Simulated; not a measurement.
# The substitutional impurity In_Li in LiF (Fm-3m) at charge −1, part 2 of 2

Wanted: the geometry of In_Li at charge −1 in LiF (Fm-3m), and the states that it brings. We take a cell of 54 host atoms with 1 Li taken out and 1 In put in.

Plane-wave PAW DFT, PBEsol; relaxation and single points of a defect supercell at fixed charge in a uniform background.

So far: Set-up; Geometry, PBEsol.

## (3) Single point on the relaxed structure

Level of this step: plane-wave PAW DFT, PBEsol; single point of a charged defect supercell on the structure relaxed with PBEsol; PAW set soft_1.

Defect states can disperse in a cell of this size, so the energy is taken again at a 2×2×2 shifted mesh, on the relaxed structure. This run also reports how far each state near the gap is spread, and the spin density at the nuclei.

The sampling is now a 2×2×2 shifted mesh.

qm1_M1.point/input.yaml reads:

```yaml
crystal:
  checkpoint: "../qm1_M1.relax.run"
  host: checkpoint
total_charge: -1
basis:
  ecutwfc: 420
  xc_grid: 2
hamiltonian:
  xc: pbesol
  pseudopotentials: { kind: paw, paw: { folder: soft_1 }, xc_functional: pbe }
kpoints:
  mp_grid: { grid: [2, 2, 2], shift: [0.5, 0.5, 0.5] }
magnetization:
  spin_polarized: true
  initial_magnetization: 1
  spin_locking: { lock_magnetization: hard }
scf:
  occupations: { method: fermi_dirac, width: 0.01 }
  max_iter: 100
output:
  forces: true
  eigenvalues: true
  charged_corrections:
    epsilon: 2.09
    static_epsilon: 9.46
    defect_position: [0.666667, 0.666667, 0.333333]
  eigenstates: { localisation: true }
  populations: true
  efg: {}
  band_densities: [{ bands: [v1, v1] }, { bands: [c1, c1] }]
  write_density: true
  write_potential: true
  volumetric_format: npy
checkpoint:
  read: "../qm1_M1.relax.run"
  write: "../qm1_M1.point.run"
  compress: false
  write_wavefunctions: false
  write_every: 100000
```

Launch:

```console
dft run input.yaml --threads 4 --pin off --max-ram 7536MiB --backend cpu --events-out ev --progress --plain --runs-dir out
```

Numbers of over 12 decimals in the logs are rounded to 6 here.

Output:

```text
[...]
crystal.checkpoint: the structure is that of <dir>, a `relax` run, at its step 9: its result, under pbesol at a charge of -1 e; 54 atoms read, 0 with a starting moment; crystal.structure_sha256 for this input is
In: output.efg is read without spin–orbit coupling, which moves field gradients at and beside such atoms by some per cent and up to a factor of two; PAW files take it under magnetization.noncollinear and magnetization.spin_orbit
[...]
Crystal: 54 atoms, lattice volume = 434.138 Å³
Basis set: ecut = 420 eV, 8441 PW (Γ), exchange–correlation on 120×120×120 points (8 copies of the dense FFT grid, shifted against one another)
Bands: 195, of which v1, the nominal top of the filled ones, is band 141 counted from 1 (140 counted from 0)
Symmetry: 1 space group operations
[...]
k-points: 4 of 8 (time reversal used)
[...]
Stability of the state it starts from, as read at its close in the collinear treatment: not read negative (Ritz values of 1 − χ₀K, real part plus size of imaginary part, from 1.0 to 1.1, by its mixing steps under no symmetry); [...]
Starting moments: Σ|m| = 1 μB on 54 of 54 sites; this step starts from the density that it was given
[...]
iter 1 solved again at ethr=1.06e-6 eV; its pass at ethr=3.10e-3 eV (dr2=2.97e-3 eV) is discarded
[...]
SCF iter   8: F=-32483.409963 eV  HF=-32483.409963 eV  |F-HF|=1.02e-10  |Δ(HF+E_count)|=  9.24e-10  Δρ=2.41e-7 (↑2.41e-7 ↓2.07e-7)  dr2=7.13e-10  dr2_m=2.42e-11  M=1.000 μB ∫|m|=1.043 μB  ethr=2.42e-12  ⟨swp⟩=5.5  Hψ=5672  notcnv=0
SCF 1 converged in 8 iterations: F = -32483.409963 eV  dr2 = 7.13e-10
[...]
SCF converged after 8 iterations
[...]
Magnetization: 1.0000 μB (141.0000 up, 140.0000 down)
Absolute magnetization: 1.0448 μB (∫|ρ↑−ρ↓|, with the PAW one-centre terms)
[...]
Per-site moments (μB) at R_I (Å): [(0.000256664, 0.714428), (0.000937181, 0.807570), (0.000372303, 0.811235), [... 51 left out ...]
Free energy (F): -32483.409963 eV
[...]
Internal energy: -32483.409963 eV  (E = F + TS)
E sigma→0 (E₀):  -32483.409963 eV
Fermi energy:    9.730645 (↑ 9.924476, ↓ 8.240592) eV
[...]
--- Forces (eV/Å), atoms counted from 1 ---
  atom   1  Li    -0.00136880     0.00120296    -0.00731568
  atom   2  F      0.00460337     0.00126108     0.00290926
  [... 12 atoms left out ...]
  atom  15  Li     0.00404519    -0.01784554    -0.01970176
  [... 12 atoms left out ...]
  atom  28  F      0.01315941     0.00421041    -0.04698007
  [... 3 atoms left out ...]
  atom  32  F      0.01136401    -0.03860199     0.00677562
  [... 1 atom left out ...]
  atom  34  F      0.03330690    -0.01284078    -0.00156910
  [... 4 atoms left out ...]
  atom  39  Li    -0.01827824     0.00254091    -0.01207688
  [... 4 atoms left out ...]
  atom  44  F     -0.03135437     0.00567140     0.00857274
  [... 1 atom left out ...]
  atom  46  F     -0.01060139     0.03566082    -0.00383909
  [... 2 atoms left out ...]
  atom  49  Li     0.01794433     0.01604336     0.00231168
  atom  50  F     -0.00883958    -0.01321371     0.05261538
  atom  51  In    -0.00013377    -0.00289282     0.00086441
  [... 3 atoms left out ...]
  max |Σ_I F_I| component: 6.94e-7 eV/Å
--- PAW observables at the nuclei: V_zz in 10²¹ V/m², potentials from the cell's mean, atoms counted from 1 ---
  [... 28 lines on atoms farther from the defect left out ...]
  atom  15  Li V_zz =    -0.060514   η = 0.3209   by run symmetry: allowed
            electrostatic potential = -167.258164 V   contact ρ = 93.010190 e/Å³   contact ρ_s (e/Å³): all electrons +0.110920, valence +0.110486
  [... 24 lines on atoms farther from the defect left out ...]
  atom  28  F  V_zz =    -2.958814   η = 0.0171   by run symmetry: allowed
[...]
atom  32  F  V_zz =    -3.022179   η = 0.0074   by run symmetry: allowed
[...]
atom  34  F  V_zz =    -3.007258   η = 0.0088   by run symmetry: allowed
[...]
atom  39  Li V_zz =    -0.060929   η = 0.2288   by run symmetry: allowed
[...]
atom  44  F  V_zz =    -3.002183   η = 0.0067   by run symmetry: allowed
[...]
atom  46  F  V_zz =    -2.955863   η = 0.0068   by run symmetry: allowed
[...]
atom  49  Li V_zz =    -0.058176   η = 0.2076   by run symmetry: allowed
[...]
atom  50  F  V_zz =    -2.986929   η = 0.0170   by run symmetry: allowed
[...]
atom  51  In V_zz =   -42.520157   η = 0.0031   by run symmetry: allowed
[...]
--- Charged-cell corrections in eV (Makov–Payne, q = -1.000 e, ε = 2.090 of the electrons, 9.460 with the ions) ---
[...]
E_corr1          = +1.314032  (monopole, q²α_M/2εL)
  F Makov-Payne    = n/a  (the rows are of the electrons' constant alone; dft place-levels tells what screens the charge)
[...]
--- Band table (eV; the first three rows and the last of 8) ---
[...]
[... further k-points left out ...]
--- Löwdin populations: 54 sites ---
  site symbol       q [e]    m [muB]
     0     Li      2.2225     0.0008
     1      F      7.7221     0.0007
  [... 12 atoms left out ...]
    14     Li      2.2378     0.0190
  [... 12 atoms left out ...]
    27      F      7.6762     0.0191
  [... 3 atoms left out ...]
    31      F      7.6774     0.0192
  [... 1 atom left out ...]
    33      F      7.6763     0.0192
  [... 4 atoms left out ...]
    38     Li      2.2379     0.0191
  [... 4 atoms left out ...]
    43      F      7.6770     0.0194
  [... 1 atom left out ...]
    45      F      7.6755     0.0191
  [... 2 atoms left out ...]
    48     Li      2.2378     0.0188
    49      F      7.6759     0.0189
    50     In     13.2321     0.6656
  [... 3 atoms left out ...]
  spilling = 0.005947 (of n_electrons = 281.000000)
--- Band densities, each state counted as filled ---
  window                                       electrons  max residual (eV)  cut levels
  bands: [v1, v1]                    1.000000 + 1.000000             1.9e-4           0
  bands: [c1, c1]                    1.000000 + 1.000000             1.2e-4           0
```

Wall time 70 s (4 threads of Arm Neoverse V1, shared host); peak memory 2 GiB.

Reading the cycles: dr2 is the Hartree energy of the density residual (eV), the measure of convergence; HF is the Harris–Foulkes estimate of the energy, which meets the free energy F at convergence.

Under PBEsol at a 2×2×2 shifted mesh the largest force component on this structure is 0.05 eV/Å.

States next to the filling edge at the first k-point, on the run's own zero (eigenstates.tsv). The participation number counts the atoms that a state is spread over, of 54; bands count from 0.

```csv
spin,band,energy (eV),occupation,participation,largest share on,share
down,134,1.832,1.00,14.6,F46,0.09
down,135,1.875,1.00,14.2,F28,0.13
down,136,1.880,1.00,13.9,F44,0.13
down,137,1.954,1.00,10.5,F50,0.16
down,138,1.960,1.00,10.1,F34,0.17
down,139,6.264,1.00,5.1,In51,0.41
down,140,10.111,0.00,11.1,In51,0.24
down,141,10.781,0.00,10.4,In51,0.26
down,142,10.791,0.00,10.4,In51,0.26
down,143,11.221,0.00,42.3,F6,0.05
down,144,12.171,0.00,48.0,Li25,0.03
up,135,1.841,1.00,14.6,F28,0.12
up,136,1.846,1.00,14.4,F2,0.12
up,137,1.910,1.00,10.9,F50,0.16
up,138,1.916,1.00,10.3,F34,0.17
up,139,5.945,1.00,5.4,In51,0.39
up,140,9.237,1.00,10.1,In51,0.26
up,141,10.609,0.00,10.3,In51,0.26
up,142,10.616,0.00,10.3,In51,0.26
up,143,11.196,0.00,42.1,F6,0.05
up,144,12.118,0.00,46.5,F52,0.04
up,145,12.223,0.00,43.1,F26,0.04
```

Under PBEsol at the first k-point of a 2×2×2 shifted mesh, the highest filled state is spin up, spread over 10 of 54 atoms, and the lowest empty one, 0.87 eV above it, is spin down, spread over 11 of 54 atoms.

Löwdin populations of the atoms near the centre, and their excess over far atoms of the same element, which can also hold differences between inequivalent host sites (the log counts sites from 0):

```csv
atom,distance from the centre (Å),electrons,excess
In51,0.01,13.232,-
F50,2.37,7.676,-0.046
F46,2.38,7.676,-0.046
F44,2.38,7.677,-0.045
F32,2.39,7.677,-0.045
F34,2.39,7.676,-0.046
F28,2.39,7.676,-0.046
Li15,2.84,2.238,0.015
```

The largest moments in the atoms' spheres: In51 0.08, F44 0.02, F32 0.02, F34 0.02, F28 0.02, F46 0.02 μB.

Isotropic hyperfine couplings from the contact spin densities (Fermi contact term with core polarisation, no dipolar part), the largest:

```csv
atom,isotope,distance from the centre (Å),contact spin density (e/Å³),A (MHz)
In51,115In,0.01,-3.63,-529.6
F44,19F,2.38,0.658,410.0
F32,19F,2.39,0.648,403.7
F28,19F,2.39,0.644,401.3
F34,19F,2.39,0.635,395.8
F46,19F,2.38,0.633,394.5
F50,19F,2.37,0.619,385.7
F52,19F,3.54,0.545,340.1
F26,19F,3.54,0.519,323.5
Li53,7Li,2.84,0.114,29.3
```

Spin density in the ac plane at fractional y = 0.667, through the centre, with atoms of Li and In within 0.45 Å of it.

Values in e/Å³, 13 rows by 16 columns, each cell a mean:
```
 0.000  0.000  0.000  0.000  0.000  0.000  0.000  0.000  0.000  0.000  0.004  0.004  0.000  0.001  0.000  0.000
 0.000  0.000  0.000  0.000  0.000  0.000  0.000  0.000  0.000  0.000  0.000  0.000  0.000  0.000  0.000  0.000
 0.000  0.000  0.000  0.000  0.000  0.000  0.000  0.000  0.000  0.000  0.000  0.000  0.000  0.000  0.000  0.000
 0.000  0.000  0.000  0.000  0.000  0.000  0.000  0.000  0.001  0.001  0.006  0.002  0.000  0.000  0.000  0.000
 0.000  0.000  0.000  0.000  0.000  0.000  0.000  0.001  0.003  0.006  0.008  0.004  0.001  0.000  0.000  0.000
 0.000  0.000  0.000  0.000  0.000  0.001  0.000  0.000  0.003  0.015  0.029  0.027  0.014  0.004  0.001  0.000
 0.000  0.000  0.000  0.000  0.000  0.002  0.003  0.001 -0.001  0.011  0.045  0.064  0.048  0.021  0.006  0.001
 0.000  0.000  0.000  0.000  0.001  0.002  0.011  0.018  0.013 -0.002  0.016  0.053  0.077  0.050  0.021  0.003
 0.007  0.002  0.000  0.000  0.004  0.006  0.015  0.038  0.054  0.027  0.037  0.031  0.038  0.053  0.031  0.009
 0.002  0.001  0.000  0.000  0.000  0.001  0.006  0.029  0.060  0.076  0.040  0.006  0.000  0.017  0.017  0.008
 0.001  0.000  0.000  0.000  0.000  0.000  0.001  0.009  0.028  0.054  0.062  0.033  0.005 -0.001  0.002  0.003
 0.001  0.000  0.000  0.000  0.000  0.000  0.000  0.001  0.006  0.018  0.030  0.026  0.011  0.001  0.000  0.000
 0.000  0.000  0.000  0.000  0.000  0.000  0.000  0.000  0.000  0.001  0.007  0.006  0.005  0.002  0.000  0.000
```
Columns run along a (8.5 Å), rows up along c (8.5 Å). Atoms in or near the plane, at fractional coordinates: Li at (0.01, 0.99), Li at (0.00, 0.33), Li at (0.00, 0.67), Li at (0.33, 0.00), Li at (0.33, 0.33), Li at (0.32, 0.68), Li at (0.66, 0.00), In at (0.67, 0.33), Li at (0.67, 0.67).

Valence density in the ac plane at fractional y = 0.667, through the centre, with atoms of Li and In within 0.45 Å of it. It is the smooth field of the valence electrons, not physical close to the nuclei.

Values in units of 1e0 e/Å³, 13 rows by 16 columns, each cell a mean:
```
3.6 0.8 0.1 0.1 0.3 2.6 1.2 0.1 0.1 0.1 1.7 2.1 0.1 0.1 0.1 0.7
0.1 0.1 0.1 0.1 0.1 0.1 0.1 0.1 0.1 0.1 0.1 0.1 0.1 0.1 0.1 0.1
0.1 0.1 0.1 0.1 0.1 0.1 0.1 0.1 0.1 0.1 0.1 0.1 0.1 0.1 0.1 0.1
1.6 0.1 0.1 0.1 1.8 2.8 0.2 0.1 0.1 0.4 2.7 0.8 0.1 0.1 0.1 2.0
4.7 0.5 0.1 0.1 0.9 4.3 0.9 0.1 0.1 0.2 3.6 3.1 0.1 0.1 0.1 1.9
0.2 0.1 0.1 0.1 0.1 0.1 0.1 0.1 0.1 0.1 0.1 0.2 0.1 0.1 0.1 0.1
0.1 0.1 0.1 0.1 0.1 0.1 0.1 0.1 0.2 0.4 0.3 0.2 0.1 0.1 0.1 0.1
0.5 0.1 0.1 0.1 0.5 0.7 0.1 0.1 0.4 2.3 3.7 1.5 0.3 0.1 0.1 0.8
5.1 0.5 0.1 0.1 1.4 5.8 1.2 0.1 0.3 2.4 7.9 6.3 1.3 0.2 0.1 2.8
1.0 0.3 0.1 0.1 0.1 0.9 0.6 0.1 0.1 0.4 2.3 3.7 1.5 0.3 0.1 0.2
0.1 0.1 0.1 0.1 0.1 0.1 0.1 0.1 0.1 0.1 0.2 0.3 0.3 0.2 0.1 0.1
0.1 0.1 0.1 0.1 0.2 0.1 0.1 0.1 0.1 0.1 0.2 0.1 0.1 0.1 0.1 0.1
3.4 0.3 0.1 0.1 1.6 4.7 0.6 0.1 0.1 0.5 4.6 1.8 0.1 0.1 0.1 2.3
```
Columns run along a (8.5 Å), rows up along c (8.5 Å). Atoms in or near the plane, at fractional coordinates: Li at (0.01, 0.99), Li at (0.00, 0.33), Li at (0.00, 0.67), Li at (0.33, 0.00), Li at (0.33, 0.33), Li at (0.32, 0.68), Li at (0.66, 0.00), In at (0.67, 0.33), Li at (0.67, 0.67).

Electrostatic potential energy in the ac plane at fractional y = 0.667, through the centre, with atoms of Li and In within 0.45 Å of it. With pseudopotentials it is smooth inside the atoms' cores, unlike the true potential.

Values in eV, 13 rows by 16 columns, each cell a mean:
```
-22  -9   6   7   0 -17 -13   5   8   4 -12 -18   1   8   7  -5
  4   3   6   8   8   6   4   7   8   8   6   4   6   8   8   7
  7   8   7   6   3   6   8   8   7   5   5   7   8   8   6   5
-11   4   8   3 -16 -18   1   8   7  -6 -19  -6   6   7   1 -17
-26  -6   7   7  -7 -24 -11   6   8   1 -21 -22   1   8   5 -13
 -1   1   7   8   7   3   2   6   8   7   4  -1   4   8   8   6
  7   8   8   8   7   8   8   7   4   0   2   7   8   8   7   7
 -2   6   8   5  -6  -6   5   7  -2 -23 -26 -13   5   8   2  -9
-26  -4   7   6 -12 -28 -11   6   3 -21 -31 -30 -13   6   3 -20
 -9  -3   6   8   4  -7  -7   5   8   1 -19 -27 -18   3   7   2
  7   7   8   8   8   7   7   7   8   8   6   0   0   5   7   8
  5   8   8   6   0   2   7   8   7   2   0   6   8   7   5   1
-20   1   8   5 -15 -25  -5   7   7  -6 -25 -13   5   8   3 -19
```
Columns run along a (8.5 Å; values clipped at the 3rd and 97th percentile), rows up along c (8.5 Å). Atoms in or near the plane, at fractional coordinates: Li at (0.01, 0.99), Li at (0.00, 0.33), Li at (0.00, 0.67), Li at (0.33, 0.00), Li at (0.33, 0.33), Li at (0.32, 0.68), Li at (0.66, 0.00), In at (0.67, 0.33), Li at (0.67, 0.67).

From the caveats of place-levels on the PBEsol run of this state at a 2×2×2 shifted mesh, each cut to its opening words:

- charge −1 (1 μB): its alignment with the host at atomic sites is doubtful: the cell is too small to show whether the defect's potential has decayed: take a larger one

## (4) Outcome

```json
{"charge": "−1", "total moment": "1.00 μB, locked in the input", "energy gained in the first finished relaxation of this state as set up": "6.84 eV, from the randomly displaced start", "largest displacement from the ideal sites": "0.43 Å", "neighbours of In51": "F 2.38, F 2.38, F 2.38, F 2.38, F 2.39, F 2.39 Å", "correction by place-levels, image charge and alignment (PBEsol)": "-0.30 eV", "move of In51 off its site": "0.01 Å", "highest filled state at the first k-point": "spin up, spread over 10 of 54 atoms", "lowest empty state at the first k-point": "0.87 eV above it, spin down, spread over 11 of 54 atoms", "largest contact hyperfine coupling": "-530 MHz (115In, In51)"}
```

At charge −1 the cell relaxes by 6.84 eV from its start (a figure that depends in part on that start) in its first finished relaxation; after the last one (PBEsol) atoms stand up to 0.43 Å from the ideal sites; at the first k-point the highest filled state is spread over 10 of 54 atoms and the lowest empty one lies 0.87 eV above it. place-levels (PBEsol) holds charge −1 at 1 μB, and puts (0/−1) at 8.47 eV above the valence top, with a gap of 9.06 eV. The energy fell by 6.842 eV from the randomly displaced start; against the sites as typed, F46 ends farthest off, by 0.43 Å, once the mean shift is taken out. Against a neutral run at the same places, place-levels reads the difference in charge as narrow (0.96 Å where it is widest against the cell, wide from 1.20 Å); the carrier so read can be that of either run. Keep in mind: the images are only 8.5 Å apart; PBEsol makes the gap too small and tends to spread out bound carriers; spin–orbit coupling, which can matter with heavy atoms, is left out.

[Logs are printed without paths, hosts, clocks, repeated set-up lines and the standing remarks that a program may print on its own settings, such as how far it seeks lower states.]

[Hosts, paths, dates, database ids (printed as entryN), source tags and the programs' standing remarks are cut or masked in the printed files.]

[A defect's name tells the site on which it was built; relaxed atoms can leave that site.]

[For some hosts the program warned that the k-mesh of the response run may be too coarse for force constants and the static dielectric constant; such warnings are not shown here.]
